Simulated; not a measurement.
**Lattice dynamics of LuN (Fm-3m)**

Wanted: phonon frequencies of LuN (Fm-3m) and what follows from them.

Calculated with an electronic-structure code; DFT PBEsol, scalar-relativistic, plane waves, PAW; PAW set soft_1.

This is a report of a sequence of runs, with most program output left out.

## (1) The starting structure

The structure is cubic, space group Fm-3m (No. 225). Conventional cell: a = 4.766 Å, b = 4.766 Å, c = 4.766 Å, α = 90.00°, β = 90.00°, γ = 90.00°. Lu has 6 N at 2.38 Å nearest. N has 6 Lu at 2.38 Å nearest. Farther neighbours and most contacts between anions are not listed.

## (2) Bringing the structure to rest

Harmonic phonons are second derivatives at a point where the forces vanish, and they are wanted at zero stress, so atoms and cell are relaxed first.

The input, input.yaml:

```yaml
crystal:
  lattice:
    - [0.0, 2.383, 2.383]
    - [2.383, 0.0, 2.383]
    - [2.383, 2.383, 0.0]
  atoms:
    - { symbol: Lu, position: [0.0, 0.0, 0.0] }
    - { symbol: "N", position: [0.5, 0.5, 0.5] }
kpoints:
  mp_grid: { grid: [16, 16, 16] }
hamiltonian:
  xc: pbesol
  pseudopotentials: { kind: paw, paw: { folder: soft_1 }, xc_functional: pbe }
scf:
  occupations: { method: gaussian, width: 0.1 }
output:
  forces: true
  stress: true
  eigenvalues: true
  write_density: true
  write_potential: true
  elf: true
  volumetric_format: npy
relax:
  adjacent_minimum: "off"
  f_tol: 0.005
  max_steps: 80
  cell: { stress_tol: 0.05 }
```

Started as:

```
dft run input.yaml --threads 4 --pin off --max-ram 10240MiB --backend cpu --events-out ev --progress --plain --runs-dir out
```

Run time: 15 s. Hardware: 4 threads of Arm Neoverse V2, shared host; peak memory 0.44 GiB; 36 s of CPU time.

The steps of the relaxation:

```
step  energy less that of the first step (eV)  largest force component (eV/Å)  pressure (GPa)  volume (Å³)
   1                                   0.0000                          0.0000           -6.91        27.06
   2                                  -0.0155                          0.0000            5.30        25.30
   3                                  -0.0255                          0.0000           -0.30        26.04
   4                                  -0.0256                          0.0000           -0.01        26.00
  5*                                  -0.0241                          0.0000           -0.07        26.00
   6                                  -0.0241                          0.0000            0.00        25.98
  7*                                  -0.0241                          0.0000            0.00        25.98
```

Relaxation steps marked * repeat the geometry before them on a plane-wave basis chosen anew for their cell, so energy and pressure can jump there.

The run keeps the 48 symmetry operations that it works with, so distortions that break them were not tested.

```
conventional cell, symmetrised  before  after  change
                         a (Å)   4.766  4.702  -1.3 %
                         b (Å)   4.766  4.702  -1.3 %
                         c (Å)   4.766  4.702  -1.3 %
              volume (Å³/atom)   13.53  12.99  -4.0 %
```

The relaxed structure:

```cif
data_structure
_symmetry_space_group_name_H-M 'P 1'
_symmetry_Int_Tables_number 1
_cell_length_a 3.3246
_cell_length_b 3.3246
_cell_length_c 3.3246
_cell_angle_alpha 60.000
_cell_angle_beta 60.000
_cell_angle_gamma 60.000
_cell_volume 25.98
loop_
_atom_site_label
_atom_site_type_symbol
_atom_site_fract_x
_atom_site_fract_y
_atom_site_fract_z
_atom_site_occupancy
Lu1 Lu 0.00000 0.00000 0.00000 1
N2 N 0.50000 0.50000 0.50000 1
```

Numbers from this step:

```
pressure          : -3.49e-4 GPa
volume per atom   : 12.99 Å³
gap on the k-mesh : 0 eV
```

Valence density in the ac plane of the conventional cell at fractional y = 0.000, with atoms of Lu and N within 0.2 Å of it. It is the smooth field of the valence electrons, not physical close to the nuclei.

Ten steps, logarithmic in the rise over the least value, from '0' (0 e/Å³) to '9' (42 e/Å³), each cell a mean:
```
97311344321258
64200133210135
21000011100012
10000011000001
21000234310012
43101477630123
44212699741134
43212589731134
32101356420013
11000122100001
10000011000001
43100122100023
76301234310147
97411344421269
```
Columns run along a (4.7 Å), rows up along c (4.7 Å), edges of the conventional cell, whose origin can differ from the input's. Atoms in or near the plane, at fractional coordinates: Lu at (0.00, 0.00), Lu at (0.50, 0.50), N at (0.50, 0.00), N at (0.00, 0.50).

ELF in the ac plane of the conventional cell at fractional y = 0.000, with atoms of Lu and N within 0.2 Å of it. It is the smooth field of the valence electrons, not physical close to the nuclei.

Ten even steps from '0' (0.09) to '9' (0.85), each cell a mean:
```
99615954882399
98304899971169
42002455530013
22100011100012
88610367510378
79822899951598
17824998971594
48823999961595
99711699830489
55300134200245
11000122210001
75103788861036
99515987982289
89715941782499
```
Columns run along a (4.7 Å), rows up along c (4.7 Å), edges of the conventional cell, whose origin can differ from the input's. Atoms in or near the plane, at fractional coordinates: Lu at (0.00, 0.00), Lu at (0.50, 0.50), N at (0.50, 0.00), N at (0.00, 0.50).

Electrostatic potential energy in the ac plane of the conventional cell at fractional y = 0.000, with atoms of Lu and N within 0.2 Å of it. With pseudopotentials it is smooth inside the atoms' cores, unlike the true potential.

Ten even steps from '0' (-70 eV) to '9' (18 eV), each cell a mean:
```
02699744699840
35799977899864
78999999999988
99999998999999
99999765789999
57998521379986
35997300158974
46998400269974
78998643579997
99999887899999
89999999999999
57899999999976
13799865799852
01589743599730
```
Columns run along a (4.7 Å; values clipped at the 3rd and 97th percentile), rows up along c (4.7 Å), edges of the conventional cell, whose origin can differ from the input's. Atoms in or near the plane, at fractional coordinates: Lu at (0.00, 0.00), Lu at (0.50, 0.50), N at (0.50, 0.00), N at (0.00, 0.50).

In this step the volume went from 13.53 to 12.99 Å³/atom.

## (3) Relaxing to small forces for the phonons

Phonons need a cell at rest on their own settings, so the relaxation is repeated with tight tolerances on forces and stress, using the mesh and the filling of the phonon run that follows.

input.yaml, the sections that differ from step 2:

```yaml
crystal:
  lattice:
    - [0.0, 2.3508731303, 2.3508731303]
    - [2.3508731303, 0.0, 2.3508731303]
    - [2.3508731303, 2.3508731303, 0.0]
  atoms:
    - { symbol: Lu, position: [0.0, 0.0, 0.0] }
    - { symbol: "N", position: [0.5, 0.5, 0.5] }
scf:
  occupations: { method: methfessel_paxton, width: 0.2 }
output:
  forces: true
  stress: true
  eigenvalues: true
relax:
  adjacent_minimum: "off"
  f_tol: 0.001
  max_steps: 60
  cell: { stress_tol: 0.01 }
# kpoints, hamiltonian: as in step 2
```

It took 3.2 s on 4 threads; peak memory 0.43 GiB; 11 s of CPU time.

Little changed from the start: no atom moved by 0.005 Å and no cell edge by 0.1 %.

Numbers from this step:

| Item | Value |
| --- | --- |
| pressure | 0.003813 GPa |

The forces vanish by symmetry and the pressure is 0.004 GPa, within the tolerances set. The cell now holds 12.99 Å³/atom.

## (4) Zone-centre response

The zone centre comes first: it holds the modes that light can see, as far as symmetry allows. No field response is asked, since the mesh shows no gap.

Changes to input.yaml since step 3:

```diff
@@ -16,9 +16,4 @@
 output:
-  forces: true
-  stress: true
   eigenvalues: true
-relax:
-  adjacent_minimum: "off"
-  f_tol: 0.001
-  max_steps: 60
-  cell: { stress_tol: 0.01 }
+phonons:
+  method: dfpt
```

It took 14 s on 4 threads; peak memory 0.84 GiB; 49 s of CPU time.

Numbers from this step:

```yaml
sum_rule_residual_before_enforcement: 6.94e-5 eV/Å²
point_group: m-3m
highest_optical_mode_at_the_zone_centre_no_lo_to_term: 235.3 cm⁻¹
lowest_optical_zone_centre_mode: 235.3 cm⁻¹
```

Patterns of degenerate modes are one choice out of their space. The modes at Γ (shares of kinetic energy by element, %):

```
mode  frequency (cm⁻¹)  symmetry  Lu %  N %
   1               0.0  acoustic    93    7
   2               0.0  acoustic    93    7
   3               0.0  acoustic    93    7
   4             235.3       T1u     7   93
   5             235.3       T1u     7   93
   6             235.3       T1u     7   93
```

Displacements in mode 5 (235.3 cm⁻¹), the largest set to 1:
```
Lu1  0.00 -0.08  0.01
N2   0.00  1.00 -0.08
```

Before it was imposed, the acoustic sum rule was missed by 6.9e-5 eV/Å². Small misses are needed for a sound result but don't prove that mesh and cutoff are converged. The lowest optical mode is real, 235 cm⁻¹.

## (5) The dispersion

Stability and thermal properties need the whole zone. Linear response on a 4×4×4 q mesh gives force constants as far as a supercell of that size would.

Changes to input.yaml since step 4:

```diff
@@ -19 +19,8 @@
   method: dfpt
+  qmesh: [4, 4, 4]
+  temperatures: { t_max: 1000, t_step: 50 }
+  qpath:
+    path:
+      - [[0.0, 0.0, 0.0], [0.5, 0.0, 0.5], [0.625, 0.25, 0.625]]
+      - [[0.375, 0.375, 0.75], [0.0, 0.0, 0.0], [0.5, 0.5, 0.5], [0.5, 0.25, 0.75], [0.5, 0.0, 0.5]]
+    npoints: 10
```

Elapsed: 7.2 min, on 4 threads; peak memory 5.1 GiB.

This step gave:

```
sum-rule residual before enforcement                    : 6.52e-5 eV/Å²
lowest frequency on the path                            : 0 cm⁻¹
highest frequency on the path or at a solved wavevector : 600.8 cm⁻¹
mean frequency                                          : 290.9 cm⁻¹
Debye temperature (second moment)                       : 620 K
logarithmic mean frequency                              : 241 cm⁻¹
lowest mode on the q mesh (acoustic modes at Γ apart)   : 82.17 cm⁻¹
zero-point energy per atom                              : 54.09 meV
heat capacity at 300 K                                  : 20.65 J/(mol atoms K)
vibrational entropy at 300 K                            : 23.72 J/(mol atoms K)
```

Frequencies (cm⁻¹) solved at each irreducible wavevector; negative means imaginary. Frequencies by wavevector, by row:

```
q in reciprocal lattice units  star  mode 1  mode 2  mode 3  mode 4  mode 5  mode 6
                        0 0 0     1       0       0       0   235.3   235.3   235.3
                     0 0 0.25     8    82.2    82.2   156.9   363.7   363.7   562.1
                     0 0 -0.5     4     107     107   225.5   429.3   429.3   586.3
                  0 0.25 0.25     6    96.9    96.9   149.9   320.8   320.8   545.3
                  0 0.25 -0.5    24   119.5   137.9     191   393.2     443   526.3
                 0 0.25 -0.25    12   105.9   133.5   190.1   408.4   430.9   558.7
                  0 -0.5 -0.5     3   126.2   126.2   179.7   322.6   322.6   484.6
              0.25 -0.5 -0.25     6   155.8   159.1   159.1   443.8   443.8   483.9
```

Interpolated from a 4×4×4 q mesh. Phonon branches along the path, in cm⁻¹:

```
    point  branch 1  branch 2  branch 3  branch 4  branch 5  branch 6
        Γ         0         0         0       235       235       235
  halfway        97        97       150       321       321       545
        X       126       126       180       323       323       485
  halfway       127       143       176       350       387       478
        U       127       167       170       400       458       484
jump to K       127       167       170       400       458       484
  halfway        87       112       168       380       399       562
        Γ         0         0         0       235       235       235
  halfway        82        82       157       364       364       562
        L       107       107       226       429       429       586
  halfway       121       135       202       429       437       547
        W       156       159       159       444       444       484
  halfway       140       143       174       384       414       472
        X       126       126       180       323       323       485
```

The phonon density of states has structure finer than the step of the table below, so its rows give means over 20 cm⁻¹, whole bins alone (the curve runs from 2.5 to 602 cm⁻¹). Peaks (cm⁻¹: height): 127.5: 0.0428, 177.5: 0.0348, 427.5: 0.0337, 547.5: 0.0129.

Tetrahedra on a 24×24×24 mesh, mean over bins of 5 cm-1. Interpolated from a 4×4×4 q mesh. Phonon density of states against wavenumber; means over each step:

wavenumber (cm⁻¹), phonon density of states (1/cm⁻¹/cell) and a bar:
```
       20     0.0002 
       40     0.0009 #
       60     0.0028 ##
       80     0.0079 ######
      100     0.0221 #################
      120     0.0388 ##############################
      140     0.0252 ###################
      160     0.0123 #########
      180     0.0236 ##################
      200     0.0130 ##########
      220     0.0032 ##
      240     0.0001 
      260     0.0005 
      280     0.0009 #
      300     0.0015 #
      320     0.0039 ###
      340     0.0078 ######
      360     0.0093 #######
      380     0.0116 #########
      400     0.0153 ############
      420     0.0242 ###################
      440     0.0239 ##################
      460     0.0030 ##
      480     0.0049 ####
      500     0.0060 #####
      520     0.0075 ######
      540     0.0105 ########
      560     0.0116 #########
      580     0.0064 #####
```

The partial phonon density of states has structure finer than the step of the table below, so its rows give means over 20 cm⁻¹, whole bins alone (the curve runs from -10 to 628 cm⁻¹). Peaks (cm⁻¹: height): Lu 122.4: 0.0400, 178.5: 0.0264; N 431.2: 0.0318, 551.5: 0.0127.

Phonopy on the run's constants, 21x21x21 mesh, Gaussian sigma 4.6 cm-1. Interpolated from a 4×4×4 q mesh. The partial phonon density of states by wavenumber; means over each step; values in 1/cm⁻¹/cell:

```
wavenumber (cm⁻¹)       Lu        N
                0   1.3e-5        0
               20   1.6e-4   1.2e-5
               40   8.3e-4   4.4e-5
               60  0.00286   9.3e-5
               80  0.00793   1.4e-4
              100   0.0220   1.6e-4
              120   0.0379   1.1e-4
              140   0.0252   9.0e-5
              160   0.0131   1.2e-4
              180   0.0226   1.9e-4
              200   0.0129   8.0e-5
              220  0.00340   1.6e-5
              240   6.2e-5   1.5e-4
              260   2.7e-5   4.8e-4
              280   3.9e-5   8.8e-4
              300   4.6e-5  0.00141
              320   6.7e-5  0.00405
              340   7.5e-5  0.00759
              360   6.1e-5  0.00940
              380   6.0e-5   0.0112
              400   4.7e-5   0.0154
              420   5.1e-5   0.0234
              440   4.9e-5   0.0237
              460   2.3e-5  0.00389
              480   2.5e-5  0.00478
              500   4.2e-5  0.00602
              520   5.5e-5  0.00723
              540   1.1e-4   0.0102
              560   1.6e-4   0.0113
              580   9.0e-5  0.00638
              600   2.5e-5  0.00140
```

Second derivatives of the energy by pair, one row for each kind of neighbour of each atom listed. Each entry sums the pair over the periodic images of the supercell that the q mesh stands for, and in a polar crystal it holds the long-range dipole part too. Force constants by pair, by row:

```
atom  neighbour  distance (Å)  third of the trace (eV/Å²)  along the pair's line (eV/Å²)
 Lu1     itself             0                        14.1                              –
 Lu1          N         2.351                      -1.022                        -0.4545
 Lu1         Lu         3.325                     -0.6009                         -3.268
 Lu1          N         4.072                     -0.0677                         0.2923
 Lu1         Lu         4.702                     -0.3675                         -1.239
 Lu1          N         5.257                      0.1222                         0.4927
 Lu1         Lu         5.758                     -0.0137                        -0.1476
 Lu1         Lu         6.649                     -0.0745                        -0.3612
 Lu1          N         7.053                      0.0275                         0.0914
  N2     itself             0                       10.34                              –
  N2         Lu         2.351                      -1.022                        -0.4545
  N2          N         3.325                     -0.2132                         -1.329
  N2         Lu         4.072                     -0.0677                         0.2923
  N2          N         4.702                     -0.4754                         -1.306
  N2         Lu         5.257                      0.1222                         0.4927
  N2          N         5.758                     -0.0053                        -0.1092
  N2          N         6.649                     -0.1501                        -0.4812
  N2         Lu         7.053                      0.0275                         0.0914
```

Harmonic thermodynamic functions per atom, from the density of states. Interpolated from a 4×4×4 q mesh. Thermodynamic functions, by row:

```
T (K)  F_vib (meV/atom)  S (J/mol-atom/K)  C_V (J/mol-atom/K)
    0             54.09                 0                   0
   50             53.87             1.676               4.247
  100             51.76             6.569               10.08
  200             39.94                16                17.2
  300             19.21             23.72               20.65
  400              -8.7             29.91                22.3
  500            -42.41             34.99               23.18
  600            -80.95             39.27               23.69
  700            -123.6             42.94               24.01
  800            -169.8             46.16               24.22
  900            -219.2             49.02               24.37
 1000            -271.3              51.6               24.47
```

Harmonic mean-square displacement, third of the trace. Interpolated from a 4×4×4 q mesh. Mean square displacements, by row:

```
T (K)  Lu1 U_eq (Å²)  N2 U_eq (Å²)
    0        7.50e-4       0.00286
  100        0.00115       0.00296
  300        0.00287       0.00411
  600        0.00562        0.0069
```

Symmetry leaves 8 wavevectors to solve. The lowest mode among them, the acoustic zeros apart, lies at q = (0, 0, 0.25) and is real, 82.2 cm⁻¹.

## (6) Isotope substitution

An isotope changes the mass and not the force constants, so no new electronic calculation is needed; the shifts show which modes move this element.

The same force constants with the mass of N changed from 14.007 to 15.000 u (phonopy, no LO-TO term). Both lists are sorted by frequency; levels can cross, so a row need not hold one and the same mode. Modes under 3 cm⁻¹ are left out. Isotope shifts, by row:

```
          q  rank  natural mass (cm⁻¹)  changed mass (cm⁻¹)
      0 0 0     4                235.3                  228
      0 0 0     5                235.3                  228
      0 0 0     6                235.3                  228
   0 0 0.25     1                82.17                82.13
   0 0 0.25     2                82.17                82.13
   0 0 0.25     3                156.9                156.8
   0 0 0.25     4                363.7                351.6
   0 0 0.25     5                363.7                351.6
   0 0 0.25     6                562.1                543.9
   0 0 -0.5     1                  107                  107
   0 0 -0.5     2                  107                  107
   0 0 -0.5     3                225.5                225.5
   0 0 -0.5     4                429.3                414.9
   0 0 -0.5     5                429.3                414.9
   0 0 -0.5     6                586.3                566.6
0 0.25 0.25     1                 96.9                96.86
0 0.25 0.25     2                 96.9                96.86
0 0.25 0.25     3                149.9                149.8
0 0.25 0.25     4                320.8                310.1
0 0.25 0.25     5                320.8                310.1
0 0.25 0.25     6                545.3                527.4
```

A mode of this element alone would shift by -3.37 %. The highest zone-centre frequency without the field goes from 235.3 to 228.0 cm⁻¹ (-3.1 %). The product of the frequency ratios over all optical modes at Γ is 0.910; the product rule, (m/m′)^(3k/2) (M′/M)^(3/2) with k = 1 such atoms and M the mass of the cell, gives 0.909.

## (7) Results

- space group after relaxation (within 0.01 Å): Fm-3m
- volume per atom: 13.0 Å³
- electronic character: no gap on this mesh
- highest optical mode at the zone centre (no LO-TO term): 235 cm⁻¹
- lowest optical zone-centre mode: 235 cm⁻¹
- lowest mode on the q mesh (acoustic modes at Γ apart): 82.2 cm⁻¹
- highest frequency on the path or at a solved wavevector: 601 cm⁻¹
- zero-point energy per atom: 54.1 meV
- heat capacity at 300 K: 20.7 J/(mol atoms K)
- vibrational entropy at 300 K: 23.7 J/(mol atoms K)
- Debye temperature (second moment): 620 K
- imaginary modes on the 4×4×4 q mesh: none

**Reading.** The structure is a minimum as far as tested: no mode is imaginary at the 8 irreducible wavevectors of the 4×4×4 mesh, and the softest away from the acoustic zeros lies at 82 cm⁻¹. The optical modes at Γ form one degenerate level at 235 cm⁻¹. The highest mode in this list at Γ, 235.3 cm⁻¹, is mostly motion of N (93 % of the kinetic energy). With no gap, or one that is small against the smearing, the frequencies hang on the k mesh and the smearing, most of all near Kohn anomalies. Spin-orbit coupling is left out, which can matter for the heavy elements here. The PAW files were made for PBE and serve the other functionals too. A phonon run warned that its eigensolver left some bands unconverged in a pass. These are harmonic frequencies at zero temperature: anharmonic shifts, linewidths and thermal expansion are left out.

[Logs are printed without paths, hosts, clocks, repeated set-up lines and the standing remarks that a program may print on its own settings, such as how far it seeks lower states.]

[Hosts, paths, dates, database ids (printed as entryN), source tags and the programs' standing remarks are cut or masked in the printed files.]
